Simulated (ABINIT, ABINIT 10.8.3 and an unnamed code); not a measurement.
# Do two plane-wave codes agree on Cu2O (Cuprite)?

Aim: repeat a many-body step on Cu2O (Cuprite) in a second program.

Program: ABINIT 10.8.3 and the unnamed code. Level of theory: LDA and many-body steps on it, plane waves. Results are calculated unless marked as measured.

Report form: the programs' logs are mostly left out.

The database entry behind the starting cell differs from later determinations by our own check (0.1 to 0.3 % short, probably kX units), so it need not match the best structure at ambient conditions.

In doubt: a PseudoDojo file used here is known to give poor structures and forces (steps 2, 3, 4, 5, 6, 7, 9), which bears on pressures, cells, forces and phonons; one-shot GW on d or f shells is unsure (step 8), so the values of those runs are not to be relied on.

### Step 1. Set-up

Symmetry: Pn-3m, No. 224, cubic system. The conventional cell has a = 4.260 Å, b = 4.260 Å, c = 4.260 Å, α = 90.00°, β = 90.00°, γ = 90.00°. Cu has 2 O at 1.84 Å nearest. Nearest to O lie 4 Cu at 1.84 Å. Farther neighbours and most contacts between anions are not listed.

The cell and positions come from the Crystallography Open Database and are kept as given unless a step says otherwise.

### Step 2. Empty states on the mesh, 4×4×4 mesh, 437 bands

This step: ABINIT 10.8.3; DFT, LDA, plane waves, norm-conserving pseudopotentials.

The sums over transitions need many empty states on a uniform mesh; this step solves for them.

Contents of run.abi:

```
acell 3*1.0 Angstrom
rprim 
  4.260000000000 0.000000000000 0.000000000000
  0.000000000000 4.260000000000 0.000000000000
  0.000000000000 0.000000000000 4.260000000000
ntypat 2
znucl 29 8
natom 6
typat 1 1 1 1 2 2
xred 
  0.250000000000 0.250000000000 0.250000000000
  0.250000000000 0.750000000000 0.750000000000
  0.750000000000 0.750000000000 0.250000000000
  0.750000000000 0.250000000000 0.750000000000
  0.000000000000 0.000000000000 0.000000000000
  0.500000000000 0.500000000000 0.500000000000
pp_dirpath "pseudos"
pseudos "Cu.upf, O.upf"
ecut 38
ngkpt 4 4 4
nshiftk 1
shiftk 0 0 0
kptopt 1
chksymbreak 0
iscf -2
irdden 1
istwfk *1
nband 437
nbdbuf 38
tolwfr 1e-09
nstep 60
prtvol 0
indata_prefix "in"
outdata_prefix "out"
tmpdata_prefix "tmp"
```

Command:

```console
OMP_NUM_THREADS=1 mpirun -n 16 abinit run.abi > log
```

This step gave:

```
gap                                                           : 0.5080 eV
k of the valence top                                          : 0, 0, 0
k of the conduction bottom                                    : 0, 0, 0
least direct gap                                              : 0.5080 eV
k points computed                                             : 10
lowest point of the top converged band, above the valence top : 149.0471 eV
```

On this mesh the gap is 0.508 eV.

The density comes from a self-consistent run that is not shown.

### Step 3. Screening, 4×4×4 mesh, 188 bands, screening to 141.5 eV

The RPA dielectric matrix is built and inverted for each q.

This step: RPA screening on LDA, plane waves, norm-conserving pseudopotentials.

Edit run.abi of step 2 so:

```diff
@@ -24,10 +24,11 @@
 chksymbreak 0
-iscf -2
-irdden 1
 istwfk *1
-nband 437
-nbdbuf 38
-tolwfr 1e-09
-nstep 60
-prtvol 0
+occopt 1
+irdwfk 1
+optdriver 3
+nband 188
+ecuteps 5.2
+inclvkb 2
+awtr 1
+symchi 1
 indata_prefix "in"
```

Numbers from this step:

```
ε∞ with local fields, on this mesh, along the program's q direction : 11.40
the same without local fields                                       : 12.09
plasma frequency                                                    : 39.62 eV
plane waves in the screening matrix                                 : 305
```

Local fields lower ε∞ by 6 %.

### Step 4. ABINIT, norm-conserving, Godby-Needs plasmon pole

The self-energy is evaluated for the states that the input lists, and the levels follow from it, in one-shot runs by the linearised quasiparticle equation.

This step: G0W0 on LDA, plane waves, norm-conserving pseudopotentials.

Edit run.abi of step 3 so:

```diff
@@ -27,8 +27,15 @@
 irdwfk 1
-optdriver 3
+optdriver 4
 nband 188
+gwcalctyp 0
+ecutsigx 38
+symsigma 1
+nkptgw 1
+kptgw 
+  0.0000000000 0.0000000000 0.0000000000
+bdgw 
+  42 47
 ecuteps 5.2
-inclvkb 2
-awtr 1
-symchi 1
+irdscr 1
+ppmodel 1
 indata_prefix "in"
```

Numbers from this step:

| Item | Value |
| --- | --- |
| G0W0 gap on the points computed | 1.378 eV |
| starting gap on the mesh | 0.5080 eV |
| k of the valence top | 0, 0, 0 |
| k of the conduction bottom | 0, 0, 0 |
| Z at the valence top | 0.753 |
| Z at the conduction bottom | 0.76 |
| least direct G0W0 gap on the computed points | 1.378 eV |

The gap on the mesh goes from 0.51 eV to 1.38 eV, a correction of +0.87 eV.

### Step 5. Screening, 4×4×4 mesh, 188 bands, screening to 141.5 eV

This step: RPA screening on LDA, plane waves, norm-conserving pseudopotentials.

Edit run.abi of step 4 so:

```diff
@@ -27,15 +27,14 @@
 irdwfk 1
-optdriver 4
+optdriver 3
 nband 188
-gwcalctyp 0
-ecutsigx 38
-symsigma 1
-nkptgw 1
-kptgw 
-  0.0000000000 0.0000000000 0.0000000000
-bdgw 
-  42 47
 ecuteps 5.2
-irdscr 1
-ppmodel 1
+inclvkb 2
+awtr 1
+symchi 1
+gwcalctyp 2
+nfreqre 16
+freqremax 40 eV
+nfreqim 8
+spmeth 1
+nomegasf 120
 indata_prefix "in"
```

Numbers from this step:

* ε∞ with local fields, on this mesh, along the program's q direction: 11.65
* the same without local fields: 12.38
* plasma frequency: 39.62 eV
* plane waves in the screening matrix: 305

### Step 6. ABINIT, norm-conserving, contour deformation

This step: G0W0 on LDA, plane waves, norm-conserving pseudopotentials.

Edit run.abi of step 5 so:

```diff
@@ -27,14 +27,14 @@
 irdwfk 1
-optdriver 3
+optdriver 4
 nband 188
+gwcalctyp 2
+ecutsigx 38
+symsigma 1
+nkptgw 1
+kptgw 
+  0.0000000000 0.0000000000 0.0000000000
+bdgw 
+  42 47
 ecuteps 5.2
-inclvkb 2
-awtr 1
-symchi 1
-gwcalctyp 2
-nfreqre 16
-freqremax 40 eV
-nfreqim 8
-spmeth 1
-nomegasf 120
+irdscr 1
 indata_prefix "in"
```

This step gave:

| Property | Result |
| --- | --- |
| G0W0 gap on the points computed | 1.316 eV |
| starting gap on the mesh | 0.5080 eV |
| k of the valence top | 0, 0, 0 |
| k of the conduction bottom | 0, 0, 0 |
| Z at the valence top | 0.669 |
| Z at the conduction bottom | 0.686 |
| least direct G0W0 gap on the computed points | 1.316 eV |

Against G0W0 in ABINIT (4×4×4 mesh, 188 bands, screening to 141.5 eV, Godby-Needs plasmon pole), the gap moves by −0.062 eV.

### Step 7. The unnamed code, norm-conserving, Godby-Needs plasmon pole

This step: unnamed code; G0W0 on LDA, plane waves, norm-conserving pseudopotentials.

Now the one-shot GW correction: screening in the RPA, then the self-energy of the levels asked for.

Contents of input.yaml:

```yaml
crystal:
  lattice:
    - [4.26, 0.0, 0.0]
    - [0.0, 4.26, 0.0]
    - [0.0, 0.0, 4.26]
  atoms:
    - { symbol: Cu, position: [0.25, 0.25, 0.25] }
    - { symbol: Cu, position: [0.25, 0.75, 0.75] }
    - { symbol: Cu, position: [0.75, 0.75, 0.25] }
    - { symbol: Cu, position: [0.75, 0.25, 0.75] }
    - { symbol: O, position: [0.0, 0.0, 0.0] }
    - { symbol: O, position: [0.5, 0.5, 0.5] }
kpoints:
  mp_grid: { grid: [4, 4, 4] }
hamiltonian:
  xc: lda
  pseudopotentials: { kind: nc, accuracy: standard }
scf:
  occupations: { method: fixed }
gw:
  n_empty_bands: 144
  ecut_chi: 141.5
  qp_bands: [v2, c2]
  qp_kpoints: [[0.0, 0.0, 0.0]]
  screening: { model: godby_needs }
  pair_densities: pseudo
  plasmon_pole_fit_frequency: 39.6172
basis:
  ecutwfc: 1034.03
```

Command:

```console
dft run input.yaml --threads 16 --pin off --max-ram 29491MiB --backend cpu --events-out ev --progress --plain --runs-dir out
```

The job ended after 22 s (16 threads; peak memory 1.7 GiB; 5.2 min of CPU time).

Numbers from this step:

```
G0W0 gap on the points computed : 1.376 eV
starting gap on the mesh        : 0.5080 eV
Z at the valence top            : 0.7523
Z at the conduction bottom      : 0.7595
k of the valence top            : 0, 0, 0
k of the conduction bottom      : 0, 0, 0
gap by the linearised equation  : 1.378 eV
```

Against G0W0 in ABINIT (4×4×4 mesh, 188 bands, screening to 141.5 eV, Godby-Needs plasmon pole), the gap moves by −0.002 eV.

### Step 8. The unnamed code, PAW, contour deformation

This step: G0W0 on LDA, plane waves, PAW.

Edit input.yaml of step 7 so:

```diff
@@ -16,3 +16,2 @@
   xc: lda
-  pseudopotentials: { kind: nc, accuracy: standard }
 scf:
@@ -24,6 +23,2 @@
   qp_kpoints: [[0.0, 0.0, 0.0]]
-  screening: { model: godby_needs }
-  pair_densities: pseudo
-  plasmon_pole_fit_frequency: 39.6172
-basis:
-  ecutwfc: 1034.03
+  screening: { model: contour_deformation }
```

Elapsed: 39 s, on 16 threads; peak memory 0.96 GiB.

This step gave:

| Item | Value |
| --- | --- |
| G0W0 gap on the points computed | 1.365 eV |
| starting gap on the mesh | 0.5375 eV |
| Z at the valence top | 0.6585 |
| Z at the conduction bottom | 0.6758 |
| k of the valence top | 0, 0, 0 |
| k of the conduction bottom | 0, 0, 0 |
| gap by the linearised equation | 1.397 eV |

Against G0W0 in ABINIT (4×4×4 mesh, 188 bands, screening to 141.5 eV, contour deformation), the gap moves by +0.049 eV.

### Step 9. The unnamed code, norm-conserving, contour deformation

This step: G0W0 on LDA, plane waves, norm-conserving pseudopotentials.

Edit input.yaml of step 8 so:

```diff
@@ -16,2 +16,3 @@
   xc: lda
+  pseudopotentials: { kind: nc, accuracy: standard }
 scf:
@@ -24 +25,4 @@
   screening: { model: contour_deformation }
+  pair_densities: pseudo
+basis:
+  ecutwfc: 1034.03
```

Run time: 31 s. Hardware: 16 threads; peak memory 1.7 GiB; 7.1 min of CPU time.

Numbers from this step:

```
G0W0 gap on the points computed : 1.337 eV
starting gap on the mesh        : 0.5080 eV
k of the valence top            : 0, 0, 0
k of the conduction bottom      : 0, 0, 0
gap by the linearised equation  : 1.352 eV
```

Against G0W0 in ABINIT (4×4×4 mesh, 188 bands, screening to 141.5 eV, contour deformation), the gap moves by +0.021 eV.

### Step 10. Side by side

Times are wall times on the hardware named with each run, good to a factor of about two.

```
                                              run   mesh  bands  screening cutoff (eV)  DFT gap (eV)  gap on the mesh (eV)  direct (eV)  ε∞ used     time
ABINIT, norm-conserving, Godby-Needs plasmon pole  4×4×4    188                  141.5         0.508                 1.378        1.378    11.40        -
     ABINIT, norm-conserving, contour deformation  4×4×4    188                  141.5         0.508                 1.316        1.316    11.65        -
unnamed code, norm-conserving, Godby-Needs plasmon pole  4×4×4    188                  141.5         0.508                 1.376            -    11.47     22 s
                unnamed, PAW, contour deformation  4×4×4    188                  141.5         0.538                 1.365            -    11.37     39 s
    unnamed, norm-conserving, contour deformation  4×4×4    188                  141.5         0.508                 1.337            -    11.47     31 s
```

### Step 11. Outcome

- ABINIT, norm-conserving, Godby-Needs plasmon pole: 1.378 eV
- ABINIT, norm-conserving, contour deformation: 1.316 eV
- unnamed code, norm-conserving, Godby-Needs plasmon pole: 1.376 eV
- unnamed code, PAW, contour deformation: 1.365 eV
- unnamed code, norm-conserving, contour deformation: 1.337 eV
- known limits: not at the basis limit; d shell near the gap, gap tends to lie low; coarse k mesh

**Reading.** The unnamed code, norm-conserving, Godby-Needs plasmon pole lies −0.002 eV from ABINIT, norm-conserving, Godby-Needs plasmon pole; the starts differ by +0.000 eV and the shifts by −0.002 eV. The unnamed code, PAW, contour deformation lies +0.049 eV from ABINIT, norm-conserving, contour deformation; the starts differ by +0.029 eV and the shifts by +0.020 eV. The unnamed code solves the quasiparticle equation for its root while ABINIT linearises it; linearised, the unnamed code gives 1.397 eV, +0.081 eV from ABINIT. The unnamed code, norm-conserving, contour deformation lies +0.021 eV from ABINIT, norm-conserving, contour deformation; the starts differ by +0.000 eV and the shifts by +0.021 eV. The unnamed code solves the quasiparticle equation for its root while ABINIT linearises it; linearised, the unnamed code gives 1.352 eV, +0.036 eV from ABINIT. Rows with PAW differ in potentials and in the treatment of core-valence exchange; only pairs with norm-conserving files and the same frequency model test the programs themselves. The unnamed code builds its density on the GW mesh itself and its time holds the whole chain; ABINIT read a density from a denser mesh. Bands and cutoff are finite, so the gap is not at the basis limit. The miss can reach some tenths of an eV and take either sign; the mesh is an error of its own. In the G0W0 runs levels were corrected at 1 k point alone, so a gap called «on the mesh» is the least over those, and an edge elsewhere would be missed. The 4×4×4 mesh is coarse for this cell (its supercell is 17 Å along the shortest edge). The RPA ε∞ on it, from the LDA start, is 11.47; such meshes misread the long-range screening, most where the gap is narrow. A d shell, filled or nearly so, lies near the gap. One-shot GW converges very slowly in bands there, not always from below, and on a semilocal start the gap tends to come out low; starts rich in exact exchange can overshoot instead.

[Paths, hosts, dates, memory and timing lines, banners, echoed tables and standing remarks are left out of the program output.]

[Logs are printed without paths, hosts, clocks, repeated set-up lines and the standing remarks that a program may print on its own settings, such as how far it seeks lower states.]

[Runs of the session that timed out or met a known fault of the program may be left out.]

[Hosts, paths, dates, database ids (printed as entryN), source tags and the programs' standing remarks are cut or masked in the printed files.]

[G0W0 gaps are taken among the corrected bands and points alone; a level outside them can change the order at an edge.]

[Where the unnamed code stands beside ABINIT at settings called matched, ABINIT's density can come from a denser mesh and the files from another edition; pairs whose starting gaps differed by over 0.03 eV were left out, so agreement reads better than it is.]
